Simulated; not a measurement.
## Charge state 0 of V_N in Si3N4 (P6_3/m)

How does the lattice of Si3N4 (P6_3/m) respond to V_N at charge 0, and which states lie at the filling edge? The model is a cell of 392 host atoms with 1 N taken out.

Program: an electronic-structure code. Level of theory: plane-wave PAW DFT, PBEsol; relaxation and single points of a defect supercell. Results are calculated unless marked as measured.

Report form: the programs' logs are mostly left out.

## (1) Set-up

The cell holds 391 atoms: 168 Si and 223 N. Cell: a = 15.249 Å, b = 15.249 Å, c = 20.372 Å, α = 90.0°, β = 90.0°, γ = 120.0°. It derives from Si3N4 (space group P6_3/m). Nearest the centre at fractional (0.650, 0.485, 0.464): Si239 at 1.74 Å, Si225 at 1.74 Å, Si337 at 1.74 Å, N343 at 2.78 Å, N51 at 2.82 Å, N37 at 2.82 Å, N347 at 2.82 Å, N333 at 2.82 Å.

The host's dielectric constants go in as inputs: (4.29, 4.29, 4.37) for the electrons alone, (8.29, 8.29, 8.25) with the ions, computed on the host (DFPT, PBEsol).

The cell's shortest repeat is 15.2 Å.

The run is spin-polarised, with the moment locked to 1 μB.

## (2) Relaxation, PBEsol

Each atom starts 0.04 Å or so off its site in a random direction: a symmetric start keeps its symmetry, and would miss off-centre moves and Jahn–Teller distortions. Forces are taken at the zone centre alone. The electron count is odd, so at least one spin is unpaired; this run locks the moment at 1 μB.

Contents of q0_M1.relax/input.yaml:

```yaml
crystal:
  lattice:
    - [7.62445581, 0.0, 0.0]
    - [-3.81222791, 6.60297242, 0.0]
    - [0.0, 0.0, 2.91025635]
  atoms:
    - { symbol: Si, position: [0.232446, 0.826056, 0.75] }
    - { symbol: Si, position: [0.40639, 0.232446, 0.25] }
    - { symbol: Si, position: [0.826056, 0.59361, 0.25] }
    - { symbol: Si, position: [0.173944, 0.40639, 0.75] }
    - { symbol: Si, position: [0.59361, 0.767554, 0.75] }
    - { symbol: Si, position: [0.767554, 0.173944, 0.25] }
    - { symbol: "N", position: [0.333333, 0.666667, 0.75] }
    - { symbol: "N", position: [0.666667, 0.333333, 0.25] }
    - { symbol: "N", position: [0.970384, 0.669991, 0.75] }
    - { symbol: "N", position: [0.300393, 0.970384, 0.25] }
    - { symbol: "N", position: [0.669991, 0.699607, 0.25] }
    - { symbol: "N", position: [0.330009, 0.300393, 0.75] }
    - { symbol: "N", position: [0.029616, 0.330009, 0.25] }
    - { symbol: "N", position: [0.699607, 0.029616, 0.75] }
  supercell: [2, 2, 7]
  defects: [{ vacancy: 247 }]
basis:
  ecutwfc: 420
  xc_grid: 2
hamiltonian:
  xc: pbesol
  pseudopotentials: { kind: paw, paw: { folder: soft_1 }, xc_functional: pbe }
kpoints:
  mp_grid: { grid: [1, 1, 1] }
magnetization:
  spin_polarized: true
  initial_magnetization: 1
  spin_locking: { lock_magnetization: hard }
scf:
  occupations: { method: fixed }
  max_iter: 60
output:
  forces: true
  charged_corrections:
    epsilon: [4.29, 4.29, 4.37]
    static_epsilon: [8.29, 8.29, 8.25]
    defect_position: [0.650197, 0.485192, 0.464286]
relax:
  f_tol: 0.02
  max_steps: 60
  random_displacement: { amplitude: 0.04, seed: 8119 }
checkpoint:
  write: "../q0_M1.relax.run"
  compress: false
  write_wavefunctions: true
  write_every: 100000
```

Command:

```sh
> dft run input.yaml --threads 32 --pin off --max-ram 84787MiB --backend cuda --events-out ev --progress --plain --runs-dir out --max-vram 78GiB
```

Elapsed: 37 s, on 1 × NVIDIA GB200 with 32 threads of Arm Neoverse V2, shared host; peak memory 6.3 GiB; 2.5 min of CPU time.

The steps of the relaxation:

```
step  energy less that of the first step (eV)  largest force component (eV/Å)
   1                                   0.0000                          2.9265
   2                                  -6.3685                          1.7376
   3                                  -9.6734                          0.8422
   4                                  -9.6104                          1.1789
   5                                  -9.8018                          0.2183
   6                                  -9.8296                          0.1052
   7                                  -9.8320                          0.0525
   8                                  -9.8323                          0.1157
   9                                  -9.8336                          0.0262
  10                                  -9.8338                          0.0074
```

Relaxation step 4 was tried and not accepted.

The atoms that moved most (Å, from the sites as typed, ahead of the random displacement):

```
 atom      dx      dy      dz  length
Si337   0.023  -0.264  -0.011   0.265
Si225   0.023   0.120  -0.044   0.130
 N347  -0.010  -0.117  -0.029   0.121
Si239   0.025   0.102   0.050   0.116
 N333  -0.012  -0.103   0.018   0.105
 N234   0.019   0.011  -0.102   0.104
 N261   0.021   0.005   0.100   0.103
 N343  -0.020  -0.097  -0.001   0.099
```

The largest force component ends at 0.0074 eV/Å, within the tolerance of 0.02 eV/Å. The energy fell by 9.83 eV, counted from the randomly displaced start.

The atoms nearest to the centre after the run:

```
 atom  distance (Å)
Si337         1.477
Si225         1.717
Si239         1.727
 N343         2.687
 N347         2.715
 N333         2.734
  N37         2.745
  N51         2.753
 N231         2.806
```

## (3) Single point on the relaxed structure

Contents of q0_M1.gamma/input.yaml:

```yaml
crystal:
  checkpoint: "../q0_M1.relax.run"
  host: checkpoint
basis:
  ecutwfc: 420
  xc_grid: 2
hamiltonian:
  xc: pbesol
  pseudopotentials: { kind: paw, paw: { folder: soft_1 }, xc_functional: pbe }
kpoints:
  mp_grid: { grid: [1, 1, 1] }
magnetization:
  spin_polarized: true
  initial_magnetization: 1
  spin_locking: { lock_magnetization: hard }
scf:
  occupations: { method: fixed }
  max_iter: 60
output:
  forces: true
  charged_corrections:
    epsilon: [4.29, 4.29, 4.37]
    static_epsilon: [8.29, 8.29, 8.25]
    defect_position: [0.650197, 0.485192, 0.464286]
  eigenvalues: true
checkpoint:
  read: "../q0_M1.relax.run"
  write: "../q0_M1.gamma.run"
  compress: false
  write_wavefunctions: false
  write_every: 100000
```

Run time: 5.1 s. Hardware: 1 × NVIDIA GB200 with 32 threads; peak memory 4 GiB.

The largest moments in the atoms' spheres: Si239 0.06, Si225 0.06, N261 0.03, N234 0.03, N333 0.02, N347 0.02 μB.

## (4) Levels and charges at this geometry

The energy is taken again at one point at (¼, ¼, ¼), on the same structure. This run also reports how far each state near the gap is spread, and the spin density at the nuclei.

The sampling is now one point at (¼, ¼, ¼).

q0_M1.quarter/input.yaml, as its differences from q0_M1.gamma/input.yaml of step 3:

```diff
@@ -10,3 +10,3 @@
 kpoints:
-  mp_grid: { grid: [1, 1, 1] }
+  mp_grid: { grid: [1, 1, 1], shift: [0.25, 0.25, 0.25] }
 magnetization:
@@ -25,5 +25,7 @@
   eigenvalues: true
+  eigenstates: { localisation: true }
+  efg: {}
 checkpoint:
   read: "../q0_M1.relax.run"
-  write: "../q0_M1.gamma.run"
+  write: "../q0_M1.quarter.run"
   compress: false
```

Run time: 27 s. Hardware: 1 × NVIDIA GB200 with 32 threads; peak memory 5.1 GiB.

Under PBEsol at one point at (¼, ¼, ¼) the largest force component on this structure is 0.02 eV/Å.

States next to the filling edge at the first k-point, on the run's own zero (eigenstates.tsv). The participation number counts the atoms that a state is spread over, of 391; bands count from 0.

```
spin  band  energy (eV)  occupation  participation  largest share on  share
down   887        7.839        1.00           66.9              N189   0.03
down   888        7.850        1.00           63.6               N35   0.03
down   889        7.863        1.00          216.8              N134   0.01
down   890        7.889        1.00           95.5              N342   0.02
down   891        7.909        1.00          183.8              N120   0.01
down   892        7.921        1.00          198.4              N286   0.02
down   893       10.280        0.00            8.0             Si239   0.23
down   894       11.333        0.00            9.6             Si337   0.22
down   895       12.038        0.00           15.3             Si337   0.20
down   896       12.511        0.00          328.5             Si341   0.01
down   897       12.621        0.00          224.2             Si200   0.01
  up   888        7.849        1.00           61.1               N35   0.03
  up   889        7.861        1.00          217.4              N134   0.01
  up   890        7.887        1.00           93.1              N342   0.02
  up   891        7.908        1.00          184.0              N120   0.01
  up   892        7.919        1.00          195.8              N286   0.02
  up   893        9.555        1.00            8.3             Si239   0.23
  up   894       11.175        0.00            9.2             Si337   0.23
  up   895       11.879        0.00           13.8             Si337   0.21
  up   896       12.509        0.00          332.4             Si341   0.01
  up   897       12.619        0.00          215.8             Si200   0.01
  up   898       12.625        0.00          342.5             Si257   0.01
```

Under PBEsol at one point at (¼, ¼, ¼), the highest filled state is spin up, spread over 8 of 391 atoms, and the lowest empty one, 0.72 eV above it, is spin down, spread over 8 of 391 atoms.

The largest moments in the atoms' spheres: Si239 0.06, Si225 0.06, N261 0.03, N234 0.03, N333 0.02, N347 0.02 μB.

Contact couplings A = (2/3) μ0 ge μB gN μN ρs / (2S h), for each element's most abundant magnetic isotope:

```
 atom  isotope  distance from the centre (Å)  contact spin density (e/Å³)  A (MHz)
Si239     29Si                          1.73                         3.86   -507.8
Si225     29Si                          1.72                         3.55   -467.2
Si337     29Si                          1.48                       -0.317     41.7
Si252     29Si                          4.52                        0.215    -28.3
Si211     29Si                          4.52                        0.212    -28.0
 N234      14N                          3.01                        0.390     18.7
 N261      14N                          3.01                        0.388     18.6
 N333      14N                          2.73                        0.257     12.3
 N347      14N                          2.72                        0.235     11.2
Si325     29Si                          4.13                       0.0715     -9.4
```

## (5) Outcome

| Item | Value |
| --- | --- |
| charge | 0 |
| total moment | 1.00 μB, locked in the input |
| energy gained in the first finished relaxation of this state as set up | 9.83 eV, from the randomly displaced start |
| largest displacement from the ideal sites | 0.27 Å |
| atoms nearest to the centre | Si 1.48, Si 1.72, Si 1.73, N 2.69, N 2.72, N 2.73, N 2.75, N 2.75 Å |
| largest moment in an atom's sphere | 0.06 μB on Si239, 1.7 Å from the centre; 1 other comes within a tenth of that |
| highest filled state at the first k-point | spin up, spread over 8 of 391 atoms |
| lowest empty state at the first k-point | 0.72 eV above it, spin down, spread over 8 of 391 atoms |
| largest moment in an atom's sphere | 0.06 μB on Si239, 1.7 Å from the centre; 1 other comes within a tenth of that |
| largest contact hyperfine coupling | -508 MHz (29Si, Si239) |

**Reading.** At charge 0 the cell relaxes by 9.83 eV from its start (a figure that depends in part on that start) in its first finished relaxation; after the last one (PBEsol) atoms stand up to 0.27 Å from the ideal sites; at the first k-point the highest filled state is spread over 8 of 391 atoms and the lowest empty one lies 0.72 eV above it. place-levels (PBEsol) holds charge 0 at 1 μB, and puts (+1/0) at 1.62 eV above the valence top, with a gap of 4.19 eV. The energy fell by 9.834 eV from the randomly displaced start; against the sites as typed, Si337 ends farthest off, by 0.27 Å. What this leaves open: one k-point off the zone centre stands for the whole zone; PBEsol makes the gap too small and tends to spread out bound carriers.

[Logs are printed without paths, hosts, clocks, repeated set-up lines and the standing remarks that a program may print on its own settings, such as how far it seeks lower states.]

[Hosts, paths, dates, database ids (printed as entryN), source tags and the programs' standing remarks are cut or masked in the printed files.]

[A defect's name tells the site on which it was built; relaxed atoms can leave that site.]

[For some hosts the program warned that the k-mesh of the response run may be too coarse for force constants and the static dielectric constant; such warnings are not shown here.]
